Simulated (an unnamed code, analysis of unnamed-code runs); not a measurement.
# SiO2 (P3_121): the host for defect calculations

Aim: the runs on the perfect crystal SiO2 (P3_121) that a defect calculation needs first.

Calculated with the unnamed code; plane-wave PAW DFT, LDA; relaxation of the host's cell and atoms, in the first sound run; inputs show where later runs differ.

Most raw output is cut from this account.

### Step 1. Starting point

It takes space group P3_121 (No. 152, trigonal). Conventional cell: a = 4.951 Å, b = 4.951 Å, c = 5.443 Å, α = 90.00°, β = 90.00°, γ = 120.00°. Si has 4 O at 1.62 Å nearest. Nearest to O lie 2 Si at 1.62 Å. Farther neighbours and most contacts between anions are not listed.

### Step 2. Host cell relaxation

Lattice and positions are set free, within the symmetry that the program keeps.

The input, cell/input.yaml:

```yaml
crystal:
  lattice:
    - [4.9508194, 0.0, 0.0]
    - [-2.4754097, 4.2875354, 0.0]
    - [0.0, 0.0, 5.4429398]
  atoms:
    - { symbol: Si, position: [0.4707135, 0.0, 0.33333333] }
    - { symbol: Si, position: [0.0, 0.4707135, 0.66666667] }
    - { symbol: Si, position: [0.5292865, 0.5292865, 0.0] }
    - { symbol: O, position: [0.4126695, 0.2664252, 0.2141206] }
    - { symbol: O, position: [0.7335748, 0.1462443, 0.54745393] }
    - { symbol: O, position: [0.8537557, 0.5873305, 0.88078727] }
    - { symbol: O, position: [0.2664252, 0.4126695, 0.7858794] }
    - { symbol: O, position: [0.1462443, 0.7335748, 0.45254607] }
    - { symbol: O, position: [0.5873305, 0.8537557, 0.11921273] }
basis:
  ecutwfc: 420
  xc_grid: 2
hamiltonian:
  xc: lda
kpoints:
  mp_grid: { grid: [7, 7, 5] }
scf:
  occupations: { method: fixed }
  max_iter: 100
relax:
  f_tol: 0.005
  max_steps: 60
  cell: {}
output:
  forces: true
  stress: true
checkpoint:
  write: "../cell.run"
  compress: false
  write_wavefunctions: false
  write_every: 100000
```

On the command line:

```bash
> dft run input.yaml --threads 4 --pin off --max-ram 7536MiB --backend cpu --events-out ev --progress --plain --runs-dir out
```

It took 16 s on 4 threads of Arm Neoverse V2, shared host; peak memory 0.39 GiB.

The steps of the relaxation:

| step | energy less that of the first step (eV) | largest force component (eV/Å) | pressure (GPa) | volume (Å³) |
| --- | --- | --- | --- | --- |
| 1 | 0.0000 | 0.2018 | -4.47 | 115.54 |
| 2 | -0.0357 | 0.1088 | -2.33 | 114.06 |
| 3 | -0.0552 | 0.0304 | 0.14 | 112.38 |
| 4 | -0.0636 | 0.0118 | 0.02 | 111.39 |
| 5 | -0.0660 | 0.0040 | 0.00 | 111.01 |
| 6 | -0.0468 | 0.0042 | -0.30 | 111.01 |
| 7 | -0.0519 | 0.0096 | 0.00 | 110.19 |
| 8 | -0.0522 | 0.0011 | 0.00 | 110.13 |
| 9* | -0.0475 | 0.0011 | -0.04 | 110.13 |

Relaxation steps marked * repeat the geometry before them on a plane-wave basis chosen anew for their cell, so energy and pressure can jump there. The log counts 2 steps on a newly chosen plane-wave basis, not all of them marked here; energy and pressure can jump at such steps.

Forces are held to the 6 operations that the run works with; a distortion that breaks them can't arise in this run.

| conventional cell, symmetrised | before | after | change |
| --- | --- | --- | --- |
| a (Å) | 4.951 | 4.868 | -1.7 % |
| b (Å) | 4.951 | 4.868 | -1.7 % |
| c (Å) | 5.443 | 5.366 | -1.4 % |
| volume (Å³/atom) | 12.84 | 12.24 | -4.7 % |

The atoms that moved most (Å, as changes of fractional coordinates times the final cell):

| atom | dx | dy | dz | length |
| --- | --- | --- | --- | --- |
| O8 | -0.030 | -0.040 | -0.037 | 0.062 |
| O5 | -0.019 | -0.046 | 0.037 | 0.062 |
| O4 | -0.030 | 0.040 | 0.037 | 0.062 |
| O7 | 0.049 | -0.006 | -0.037 | 0.062 |
| O9 | -0.019 | 0.046 | -0.037 | 0.062 |
| O6 | 0.049 | 0.006 | 0.037 | 0.062 |
| Si2 | 0.014 | -0.024 | 0.000 | 0.028 |
| Si1 | -0.028 | 0.000 | 0.000 | 0.028 |

This step gave:

- pressure: -0.04033 GPa

The relaxation ends with a largest force component of 0.0011 eV/Å and a pressure of -0.04 GPa.

### Step 3. Primitive cell on a dense mesh

A dense mesh gives the host's converged energy, against which the supercell's sampling is tested.

This step: plane-wave PAW DFT, LDA; single point of the host's primitive cell on a dense mesh (unnamed code).

The input, dense/input.yaml:

```yaml
crystal:
  lattice:
    - [4.8678785493, 0.0, 0.0]
    - [-2.4339392746, 4.2157064862, 0.0]
    - [0.0, 0.0, 5.3664807811]
  atoms:
    - { symbol: Si, position: [0.464911656, 0.0, 0.3333333333] }
    - { symbol: Si, position: [0.0, 0.464911656, 0.6666666667] }
    - { symbol: Si, position: [0.535088344, 0.535088344, 0.0] }
    - { symbol: O, position: [0.4112468858, 0.2758514542, 0.2209807776] }
    - { symbol: O, position: [0.7241485458, 0.1353954316, 0.554314111] }
    - { symbol: O, position: [0.8646045684, 0.5887531142, 0.8876474443] }
    - { symbol: O, position: [0.2758514542, 0.4112468858, 0.7790192224] }
    - { symbol: O, position: [0.1353954316, 0.7241485458, 0.445685889] }
    - { symbol: O, position: [0.5887531142, 0.8646045684, 0.1123525557] }
basis:
  ecutwfc: 420
  xc_grid: 2
hamiltonian:
  xc: lda
kpoints:
  mp_grid: { grid: [7, 7, 5] }
scf:
  occupations: { method: fermi_dirac, width: 0.01 }
  max_iter: 80
```

Elapsed: 1.8 s, on 4 threads; peak memory 0.34 GiB; 6.9 s of CPU time.

### Step 4. Self-consistent run

This step: plane-wave PAW DFT, LDA; single point of the defect-free supercell, a test of its k-points (unnamed code).

System of this step: SiO2 (P3_121). The cell holds 72 atoms: 24 Si and 48 O. Its edges and angles: a = 9.736 Å, b = 9.736 Å, c = 10.733 Å, α = 90.0°, β = 90.0°, γ = 120.0°.

The input, pristine.sampling/input.yaml:

```yaml
crystal:
  lattice:
    - [9.7357570985, 0.0, 0.0]
    - [-4.8678785493, 8.4314129724, 0.0]
    - [0.0, 0.0, 10.7329615623]
  atoms:
    - { symbol: Si, position: [0.232455828, 0.0, 0.1666666666] }
    - { symbol: Si, position: [0.0, 0.232455828, 0.3333333334] }
    - { symbol: Si, position: [0.267544172, 0.267544172, 0.0] }
    - { symbol: O, position: [0.2056234429, 0.1379257271, 0.1104903888] }
    - { symbol: O, position: [0.3620742729, 0.0676977158, 0.2771570555] }
    - { symbol: O, position: [0.4323022842, 0.2943765571, 0.4438237222] }
    - { symbol: O, position: [0.1379257271, 0.2056234429, 0.3895096112] }
    - { symbol: O, position: [0.0676977158, 0.3620742729, 0.2228429445] }
[... 60 atom lines left out ...]
    - { symbol: O, position: [0.9323022842, 0.7943765571, 0.9438237222] }
    - { symbol: O, position: [0.6379257271, 0.7056234429, 0.8895096112] }
    - { symbol: O, position: [0.5676977158, 0.8620742729, 0.7228429445] }
    - { symbol: O, position: [0.7943765571, 0.9323022842, 0.5561762778] }
basis:
  ecutwfc: 420
  xc_grid: 2
hamiltonian:
  xc: lda
kpoints:
  mp_grid: { grid: [1, 1, 1] }
scf:
  occupations: { method: fermi_dirac, width: 0.01 }
  max_iter: 80
```

The job ended after 3.3 s (4 threads; peak memory 0.88 GiB).

Numbers from this step:

| Property | Result |
| --- | --- |
| energy over dense mesh | 7.76e-4 eV/atom |

### Step 5. Defect free supercell relaxed from its symmetric sites

This cell, the one that will hold the defects, is built from the relaxed host. Its coarser k-points can move the atoms a little, so it is relaxed from the symmetric sites, as the reference for the test of stability.

This step: plane-wave PAW DFT, LDA; relaxation of the defect-free supercell from its symmetric sites (unnamed code).

pristine.symmetric/input.yaml, as its differences from pristine.sampling/input.yaml of step 4:

```diff
@@ -88 +88,12 @@
   max_iter: 80
+output:
+  forces: true
+relax:
+  f_tol: 0.01
+  max_steps: 60
+  escape_saddle: false
+checkpoint:
+  write: "../pristine.symmetric.run"
+  compress: false
+  write_wavefunctions: false
+  write_every: 100000
```

Run time: 5.5 s. Hardware: 4 threads; peak memory 0.88 GiB.

Hardly anything moved in the relaxation; the energy changed by under 0.2 meV an atom.

### Step 6. Defect free supercell relaxed from displaced atoms

This step: plane-wave PAW DFT, LDA; relaxation of the defect-free supercell from random displacements, a test of the host's stability (unnamed code).

pristine.rattled/input.yaml, as its differences from pristine.symmetric/input.yaml of step 5:

```diff
@@ -92,6 +92,6 @@
   f_tol: 0.01
-  max_steps: 60
-  escape_saddle: false
+  max_steps: 120
+  random_displacement: { amplitude: 0.08, seed: 57 }
 checkpoint:
-  write: "../pristine.symmetric.run"
+  write: "../pristine.rattled.run"
   compress: false
```

The job ended after 15 s (4 threads; peak memory 0.9 GiB; 58 s of CPU time).

The steps of the relaxation:

| step | energy less that of the first step (eV) | largest force component (eV/Å) |
| --- | --- | --- |
| 1 | 0.0000 | 7.8046 |
| 2 | -5.1153 | 4.6823 |
| 3 | -8.5048 | 0.1052 |
| 4 | -8.5190 | 0.0047 |
| 5 | -8.5190 | 0.0047 |

The atoms that moved most (Å, from the sites as typed, ahead of the random displacement, the mean shift of all atoms taken out):

| atom | dx | dy | dz | length |
| --- | --- | --- | --- | --- |
| O44 | -0.008 | 0.006 | 0.007 | 0.012 |
| O45 | -0.009 | -0.005 | 0.001 | 0.010 |
| O17 | -0.002 | 0.008 | 0.006 | 0.010 |
| O24 | -0.004 | 0.006 | -0.005 | 0.009 |
| O9 | 0.007 | 0.004 | 0.002 | 0.009 |
| O71 | -0.002 | 0.008 | 0.003 | 0.009 |
| O15 | -0.002 | 0.003 | -0.008 | 0.009 |
| O16 | -0.005 | 0.002 | 0.006 | 0.009 |

The relaxation ends 118 meV an atom lower than the displaced start, with a largest force component of 0.0047 eV/Å.

### Step 7. What came out

- primitive cell vectors, lengths: 4.868, 4.868, 5.366 Å
- supercell relaxed in its symmetry less the displaced and relaxed one: 0.000 eV
- energy an atom at the zone centre alone less that on the dense mesh: 0.001 eV

In words: Step 2: The cell shrank by 4.7 % in volume. Step 2: From the first step to the last the energy fell by 0.047 eV, across changes of basis, and the largest move was 0.06 Å (O8 and 5 other atoms alike). Step 6: The energy fell by 8.519 eV from the randomly displaced start; against the sites as typed, O44 ends farthest off, by 0.01 Å, once the mean shift is taken out. The displaced cell ends within 0.01 eV of the symmetric one relaxed in its symmetry, so no lower structure shows in this supercell. All at zero temperature.

[Logs are printed without paths, hosts, clocks, repeated set-up lines and the standing remarks that a program may print on its own settings, such as how far it seeks lower states.]

[Hosts, paths, dates, database ids (printed as entryN), source tags and the programs' standing remarks are cut or masked in the printed files.]

[Runs of the host that timed out are not shown.]

[For some hosts the program warned that the k-mesh of the response run may be too coarse for force constants and the static dielectric constant; such warnings are not always shown.]
